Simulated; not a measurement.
# Collinear magnetic orders of CeTe

A self-consistent run ends on one state, which hangs on the start. Several orders of CeTe are therefore started and their energies compared.

Calculated with an electronic-structure code; PBE with U = 6 eV on Ce f; plane-wave spin-polarised DFT, collinear, default PAW files, self-consistent single point.

Report form: the programs' logs are mostly left out.

In doubt: a part-filled 4f shell, where there is one, can sit in one of many states (steps 2, 3, 4), so energies may not be the lowest and differences between runs may mislead; couplings from runs with rigid moments are approximate, which bears on exchange couplings and what follows from them; derivatives with an open 4f shell can jump between states (in some of the runs), which bears on exchange couplings and what follows from them.

## 1. The starting structure

It takes space group Fm-3m (No. 225, cubic). The conventional cell has a = 6.346 Å, b = 6.346 Å, c = 6.346 Å, α = 90.00°, β = 90.00°, γ = 90.00°. Nearest to Ce lie 6 Te at 3.17 Å. Te has 6 Ce at 3.17 Å nearest. Farther neighbours and most contacts between anions are not listed.

## 2. Order 1, typed as ferro +

The first start has every moment pointing the same way.

input.yaml reads:

```yaml
crystal:
  lattice:
    - [0.0, 3.173, 3.173]
    - [3.173, 0.0, 3.173]
    - [3.173, 3.173, 0.0]
  atoms:
    - { symbol: Ce, position: [0.0, 0.0, 0.0], spin: 1.0 }
    - { symbol: Te, position: [0.5, 0.5, 0.5] }
magnetization:
  spin_polarized: true
kpoints:
  mp_grid: { grid: [8, 8, 8] }
hamiltonian:
  xc: pbe
  hubbard: { sites: [{ species: Ce, l: f, u_eff: 6.0 }] }
scf:
  occupations: { method: fermi_dirac, width: 0.05 }
  lower_state_search: "off"
checkpoint:
  write: ground.run
  compress: false
  write_wavefunctions: false
  write_every: 100000
```

The run is started by

```sh
$ dft run input.yaml --threads 2 --pin off --max-ram 5120MiB --backend cpu --events-out ev --progress --plain --runs-dir out
```

Run time: 9.6 s. Hardware: 2 threads of Arm Neoverse V2, shared host; peak memory 0.39 GiB.

Site moment by atom:

| atom | site moment (μB) |
| --- | --- |
| Ce1 | 1.07 |
| Te2 | -0.02 |

The run ends ferromagnetic, with moments up to 1.07 μB.

## 3. Start 2: antiferro q=(0,1/2,1/2) +−

Wavevectors q are in fractions of the reciprocal vectors of the first cell as typed.

Now an order with opposed moments, at the same cutoff and smearing.

The cell is doubled to 4 atoms to hold this order.

input.yaml, the sections that differ from step 2:

```yaml
crystal:
  lattice:
    - [0.0, 3.173, 3.173]
    - [6.346, 0.0, 6.346]
    - [6.346, 3.173, 3.173]
  atoms:
    - { symbol: Ce, position: [0.0, 0.0, 0.0], spin: 1.0 }
    - { symbol: Ce, position: [0.0, 0.5, 0.0], spin: -1.0 }
    - { symbol: Te, position: [0.5, 0.0, 0.5] }
    - { symbol: Te, position: [0.5, 0.5, 0.5] }
kpoints:
  mp_grid: { grid: [8, 4, 8] }
# magnetization, hamiltonian, scf, checkpoint: as in step 2
```

Elapsed: 20 s, on 2 threads; peak memory 0.73 GiB; 39 s of CPU time.

Site moment by atom:

| atom | site moment (μB) |
| --- | --- |
| Ce1 | 1.000 |
| Ce2 | -1.000 |
| Te3 | -0.001 |
| Te4 | 0.001 |

The run ends antiferromagnetic, with moments up to 1.000 μB, 819 meV an atom below the first run in free energy.

## 4. Order 3, typed as antiferro q=(0,0,1/2) +−

A self-consistent run from these starting moments shows which magnetic state they lead to.

The cell is doubled to 4 atoms to hold this order.

This run holds the same structure in another cell (b 8.975 → 4.487 Å, c 7.772 → 8.975 Å, α 30.0 → 60.0°, β 54.7 → 60.0°).

input.yaml, the sections that differ from step 3:

```yaml
crystal:
  lattice:
    - [0.0, 3.173, 3.173]
    - [3.173, 0.0, 3.173]
    - [6.346, 6.346, 0.0]
  atoms:
    - { symbol: Ce, position: [0.0, 0.0, 0.0], spin: 1.0 }
    - { symbol: Ce, position: [0.0, 0.0, 0.5], spin: -1.0 }
    - { symbol: Te, position: [0.5, 0.5, 0.25] }
    - { symbol: Te, position: [0.5, 0.5, 0.75] }
kpoints:
  mp_grid: { grid: [8, 8, 4] }
# magnetization, hamiltonian, scf, checkpoint: as in step 3
```

Wall time 24 s (2 threads); peak memory 0.66 GiB; 48 s of CPU time.

Site moment by atom:

| atom | site moment (μB) |
| --- | --- |
| Ce1 | 1.37 |
| Ce2 | -1.37 |
| Te3 | 0.00 |
| Te4 | 0.00 |

The run ends antiferromagnetic, with moments up to 1.37 μB, 351 meV an atom below the first run in free energy.

## 5. Ranking

Lowest of the starts tried; no proof of the ground state. Ranking, by row:

| typed order | final state | order kept | energy over the lowest (meV an atom) | energy (meV a magnetic atom) | largest moment (μB) | net moment (μB a cell) | atoms |
| --- | --- | --- | --- | --- | --- | --- | --- |
| antiferro q=(0,1/2,1/2) +- | antiferromagnetic | yes | 0 | 0 | 1 | 0 | 4 |
| antiferro q=(0,0,1/2) +- | antiferromagnetic | yes | 467.8 | 935.7 | 1.365 | 0 | 4 |
| ferro + | ferromagnetic | yes | 818.7 | 1637 | 1.068 | 1.229 | 2 |

## 6. Do the couplings give these energies?

Couplings from a run on the lowest state (rigid moments), for some of the shells:

| pair | distance (Å) | mean J (meV) | range within the shell (meV) |
| --- | --- | --- | --- |
| Ce–Ce | 4.49 | 0.0157 | 0.0081 |
| Ce–Ce | 6.35 | -0.0425 | 0.18 |
| Ce–Ce | 7.77 | 0.00653 | 0 |
| Ce–Ce | 8.97 | -0.00191 | 0.0071 |
| Ce–Ce | 10.03 | 0.00810 | 0 |

With E = −Σ J e·e over ordered pairs, summed pair by pair out to 10.99 Å, the orders cost (meV a magnetic atom):

| typed order | self-consistent | from the couplings |
| --- | --- | --- |
| antiferro q=(0,1/2,1/2) +- | 0.0 | 0.0 |
| antiferro q=(0,0,1/2) +- | 935.7 | -0.7 |
| ferro + | 1637.4 | -0.8 |

## 7. Results

```json
{
 "lowest state found": "antiferromagnetic (typed antiferro q=(0,1/2,1/2) +−)",
 "largest site moment in that state": "1.000 μB",
 "net moment a cell in that state": "0 μB",
 "next state": "antiferromagnetic, 936 meV a magnetic atom higher"
}
```

Of the runs that finished, the antiferromagnetic state from the start «antiferro q=(0,1/2,1/2) +−» lies lowest, with moments up to 1.000 μB, 936 meV a magnetic atom below the next, another antiferromagnetic state. A coupling run on the lowest state with moments reads a negative rotation (-2.1 meV a cell at q = (0.00, -0.50, 0.00) of its cell, a point of a coarse mesh), so another order, collinear or not, may lie lower; for orders in the ranking the self-consistent energies outweigh this reading. The couplings rank the orders otherwise than the self-consistent runs; why was not tested.

Caveats: Only free energies at a smearing of 0.05 eV are compared; with states at the Fermi level the differences shift at zero width. Only the starts of this study were tried, which is no proof of the ground state: further patterns and wavevectors are not in the ranking. The cell is a database entry; whether it is the phase that this substance takes at low temperature was not checked, so the results belong to this structure alone. The program's own search for lower states was off in the run that this rests on. Compounds of Ce, Sm and Yb can be of mixed valence; a U then imposes a local moment that the real crystal need not have. The orders may have ended in unlike orbital states under U, so the ranking may not be one of magnetic orders alone and the state may not be the lowest. Open f shells have many stationary orbital fillings and no spin–orbit coupling acts here, so the state need not be the lowest and spin-only moments miss the orbital part.

[Logs and program files are shortened in this print: banners, set-up blocks, solver, clock and traceback lines can be left out without a mark of their own.]

[Logs are printed without paths, hosts, clocks, repeated set-up lines and the standing remarks that a program may print on its own settings, such as how far it seeks lower states.]

[Hosts, paths, dates, database ids (printed as entryN), source tags and the programs' standing remarks are cut or masked in the printed files.]

[Where a cell is said to come from a database of computed structures, the database is the Materials Project.]
